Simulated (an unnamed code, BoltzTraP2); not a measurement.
## Band extrema and thermoelectric coefficients of BAs

How do electrons and holes move in BAs? Find the band edges, their curvature and the transport coefficients against doping.

Calculated with the unnamed code; DFT LDA, scalar-relativistic, plane waves, PAW.

Experimental background.

For BAs, zinc blende (single crystal grown by chemical vapor transport, 300 K), “Basic Physical Properties of Cubic Boron Arsenide” (2019, arxiv:1911.11281) gives, by UV-visible absorption: band gap (indirect optical gap from absorption edge) 1.82 eV [room-temperature optical absorption edge, not a zero-temperature fundamental gap].

This is a report of a sequence of runs, with most program output left out.

## (1) The structure

The structure is cubic, space group F-43m (No. 216). The conventional cell has a = 4.777 Å, b = 4.777 Å, c = 4.777 Å, α = 90.00°, β = 90.00°, γ = 90.00°. Nearest to B lie 4 As at 2.07 Å. Nearest to As lie 4 B at 2.07 Å. Farther neighbours are not listed.

## (2) A first look on a coarse mesh

A cheap first run: it tells metal from semiconductor and sets the mesh and the occupations of what follows.

input.yaml reads:

```yaml
crystal:
  lattice:
    - [0.0, 2.3885, 2.3885]
    - [2.3885, 0.0, 2.3885]
    - [2.3885, 2.3885, 0.0]
  atoms:
    - { symbol: B, position: [0.0, 0.0, 0.0] }
    - { symbol: As, position: [0.75, 0.75, 0.75] }
kpoints:
  mp_grid: { grid: [6, 6, 6] }
hamiltonian:
  xc: lda
scf:
  occupations: { method: gaussian, width: 0.05 }
output:
  forces: true
  stress: true
  eigenvalues: true
```

Command:

```console
dft run input.yaml --threads 4 --pin off --max-ram 9216MiB --backend cpu --events-out ev --progress --plain --runs-dir out
```

Wall time 0.9 s (4 threads of Arm Neoverse V1, shared host); peak memory 0.26 GiB; 1.4 s of CPU time.

A gap read on the k-mesh alone can miss the band edges.

Numbers from this step:

* free energy: -4923.5003 eV
* pressure: -3.896 GPa
* energy per atom: -2461.7502 eV
* volume per atom: 13.63 Å³
* VBM k: 0, 0, 0
* CBM k: 0, 0.3333, 0.3333
* gap on the ground-state mesh: 1.228 eV
* direct gap on the ground-state mesh: 3.250 eV

The cell starts stretched (-3.9 GPa), and the mesh shows a gap of 1.23 eV.

## (3) The cell as tabulated

The cell keeps its given size, so that the results do not carry the functional's error in volume. Symmetry or small forces leave the ions in place.

input.yaml, the sections that differ from step 2:

```yaml
kpoints:
  mp_grid: { grid: [10, 10, 10] }
scf:
  occupations: { method: gaussian, width: 0.02 }
output:
  forces: true
  stress: true
  eigenvalues: true
  populations: true
# crystal, hamiltonian: as in step 2
```

Wall time 0.74 s (4 threads); peak memory 0.3 GiB.

Numbers from this step:

* free energy: -4923.5192 eV
* pressure: -3.928 GPa
* energy per atom: -2461.7596 eV
* CBM k: 0, 0.4, 0.4
* gap on the ground-state mesh: 1.129 eV
* direct gap on the ground-state mesh: 3.253 eV

Between step 2 and this run (k-mesh 10×10×10 and smearing width 0.02 eV) the value for the gap on the ground-state mesh moves from 1.23 eV to 1.13 eV.

## (4) Bands over the whole zone

Transport needs the bands over the whole zone. They are solved at fixed density on 24×24×24 points, with empty bands.

input.yaml, the sections that differ from step 3:

```yaml
kpoints:
  mp_grid: { grid: [10, 10, 10] }
  band_path:
    path:
      - [[0.0, 0.0, 0.0], [-0.5, -0.5, 0.0], [-0.375, -0.375, 0.25]]
      - [[-0.375, 0.0, 0.375], [0.0, 0.0, 0.0], [0.0, 0.0, 0.5], [-0.5, -0.25, 0.25], [-0.5, -0.5, 0.0]]
    npoints: 8
scf:
  occupations: { method: gaussian, width: 0.01 }
  n_extra_bands: 8
output:
  eigenvalues: true
  boltztrap: { nscf_kmesh: [24, 24, 24] }
checkpoint:
  read: start.run
  write: ck
  compress: false
  write_wavefunctions: false
  write_every: 100000
# crystal, hamiltonian: as in step 3
```

Run time: 3.5 s. Hardware: 4 threads; peak memory 0.34 GiB.

Electronic bands along the path, in eV, zero at the Fermi level of the run; v1 is the highest filled band, c1 the lowest empty one:

```
    point     v3     v2     v1    c1    c2     c3     c4
        Γ  -0.56  -0.56  -0.56  2.69  2.69   2.69   4.08
  halfway  -4.63  -3.26  -3.26  1.05  3.91   6.78   6.78
        X  -8.98  -4.63  -4.63  0.78  0.87  10.69  10.69
  halfway  -8.87  -5.47  -4.48  0.98  2.18  10.04  10.12
        U  -8.59  -6.53  -4.04  1.43  4.92   8.59   9.10
jump to K  -8.59  -6.53  -4.04  1.43  4.92   8.59   9.10
  halfway  -5.67  -4.34  -1.70  3.37  4.31   5.17   6.35
        Γ  -0.56  -0.56  -0.56  2.69  2.69   2.69   4.08
  halfway  -5.49  -1.71  -1.71  2.47  4.06   4.06   7.24
        L  -9.31  -2.38  -2.38  2.11  4.20   4.20   8.15
  halfway  -8.79  -5.11  -3.63  3.35  4.17   6.83   8.39
        W  -8.49  -6.06  -5.76  4.63  5.29   6.14   6.48
  halfway  -8.77  -5.38  -5.26  2.31  2.35   9.07   9.31
        X  -8.98  -4.63  -4.63  0.78  0.87  10.69  10.69
```

On this path the gap is indirect, 1.15 eV, with the valence top at Γ and the conduction bottom between Γ and X. The least direct gap is 3.25 eV.

## (5) Locating the extrema

An extremum need not lie on a mesh point. Small steps around each candidate give slope and curvature, and a Newton step moves towards the true extremum.

input.yaml, the sections that differ from step 4:

```yaml
kpoints:
  mp_grid: { grid: [10, 10, 10] }
output:
  eigenvalues: true
  eigenstates:
    kpoints:
      - [0.0, 0.416666667, 0.416666667]
      - [0.0, 0.434708863, 0.434708863]
      - [0.018042196, 0.416666667, 0.434708863]
      - [0.018042196, 0.434708863, 0.416666667]
      - [0.012757759, 0.429424426, 0.442182185]
      - [-0.012757759, 0.429424426, 0.416666667]
      - [0.012757759, 0.442182185, 0.429424426]
      - [-0.012757759, 0.416666667, 0.429424426]
      - [0.025515518, 0.429424426, 0.429424426]
      - [0.0, 0.403908908, 0.429424426]
      - [0.0, 0.398624471, 0.398624471]
      - [-0.018042196, 0.416666667, 0.398624471]
      - [-0.018042196, 0.398624471, 0.416666667]
      - [-0.012757759, 0.403908908, 0.391151149]
      - [0.012757759, 0.403908908, 0.416666667]
      - [-0.012757759, 0.391151149, 0.403908908]
      - [0.012757759, 0.416666667, 0.403908908]
      - [-0.025515518, 0.403908908, 0.403908908]
      - [0.0, 0.429424426, 0.403908908]
# crystal, hamiltonian, scf, checkpoint: as in step 4
```

It took 0.83 s on 4 threads; peak memory 0.29 GiB.

## (6) Locating the extrema

input.yaml, the sections that differ from step 5:

```yaml
output:
  eigenvalues: true
  eigenstates:
    kpoints:
      - [0.0, 0.401184335, 0.401184335]
      - [0.0, 0.4071984, 0.4071984]
      - [0.006014065, 0.401184335, 0.4071984]
      - [0.006014065, 0.4071984, 0.401184335]
      - [0.004252586, 0.405436921, 0.409689508]
      - [-0.004252586, 0.405436921, 0.401184335]
      - [0.004252586, 0.409689508, 0.405436921]
      - [-0.004252586, 0.401184335, 0.405436921]
      - [0.008505173, 0.405436921, 0.405436921]
      - [0.0, 0.396931748, 0.405436921]
      - [0.0, 0.39517027, 0.39517027]
      - [-0.006014065, 0.401184335, 0.39517027]
      - [-0.006014065, 0.39517027, 0.401184335]
      - [-0.004252586, 0.396931748, 0.392679162]
      - [0.004252586, 0.396931748, 0.401184335]
      - [-0.004252586, 0.392679162, 0.396931748]
      - [0.004252586, 0.401184335, 0.396931748]
      - [-0.008505173, 0.396931748, 0.396931748]
      - [0.0, 0.405436921, 0.396931748]
# crystal, kpoints, hamiltonian, scf, checkpoint: as in step 5
```

It took 0.84 s on 4 threads; peak memory 0.29 GiB.

## (7) Effective masses

Central differences along 13 directions give the curvature at each extremum. Two step lengths are used, which the caption names.

input.yaml, the sections that differ from step 6:

```yaml
output:
  eigenvalues: true
  eigenstates:
    kpoints:
      - [0.0, 0.400286844, 0.400286844]
      - [0.0, 0.403327977, 0.403327977]
      - [0.003041133, 0.400286844, 0.403327977]
      - [0.003041133, 0.403327977, 0.400286844]
      - [0.002150406, 0.40243725, 0.404587655]
      - [-0.002150406, 0.40243725, 0.400286844]
      - [0.002150406, 0.404587655, 0.40243725]
      - [-0.002150406, 0.400286844, 0.40243725]
      [... 98 more points cut here ...]
# crystal, kpoints, hamiltonian, scf, checkpoint: as in step 6
```

Wall time 1.4 s (4 threads); peak memory 0.29 GiB; 4.7 s of CPU time.

Numbers from this step:

| Item | Value |
| --- | --- |
| gap | 1.129 eV |
| least direct gap at the extrema | 3.253 eV |

Principal masses from central differences at 0.008 and 0.03 1/Å; none where several bands meet, where no mass tensor could be fitted or where the gap at the point is too small for a parabola. Band extrema:

```
      band     point  k1      k2      k3  valleys in the zone  degeneracy  E - E_VBM (eV)  direct gap there (eV)  m1 (m_e)  m2 (m_e)  m3 (m_e)  DOS mass of one valley (m_e)  conductivity mass (m_e)  non-parabolicity (1/eV)
conduction  Γ-X 0.80   0  0.4003  0.4003                    6           1           1.129                  4.974     0.214     0.214      1.11                         0.371                    0.293                        -
   valence         Γ   0       0       0                    1           3               0                  3.253         -         -         -                             -                        -                        -
```

Cartesian directions of the cell. Directional masses, by row:

```
      band     point  branch from the edge  offset from the edge (eV)  m along 100 (m_e)  m along 010 (m_e)  m along 001 (m_e)  m along 110 (m_e)  m along 101 (m_e)  m along 011 (m_e)  m along 111 (m_e)
conduction  Γ-X 0.80                     1                          0               1.11              0.214              0.214              0.359              0.359              0.214              0.293
   valence         Γ                     1                          0              0.233              0.233              0.233                1.9                1.9                1.9              0.562
   valence         Γ                     2                          0              0.233              0.233              0.233              0.233              0.233              0.233              0.562
   valence         Γ                     3                          0              0.225              0.225              0.225              0.122              0.122              0.122              0.106
```

Band alignment, in eV, zero at the valence-band maximum:

```
                     energy (eV)
conduction Γ-X 0.80         1.13
          valence Γ         0.00
          valence Γ         0.00
          valence Γ         0.00
```

The refined gap is 1.129 eV, within a few meV of the value on the ground-state mesh. The valence top is threefold here, which spin–orbit coupling would split.

(Continued in part 2 of 3.)

[Launcher and loader lines and one remark on files are left out of these logs.]

[Logs are printed without paths, hosts, clocks, repeated set-up lines and the standing remarks that a program may print on its own settings, such as how far it seeks lower states.]

[Hosts, paths, dates, database ids (printed as entryN), source tags and the programs' standing remarks are cut or masked in the printed files.]
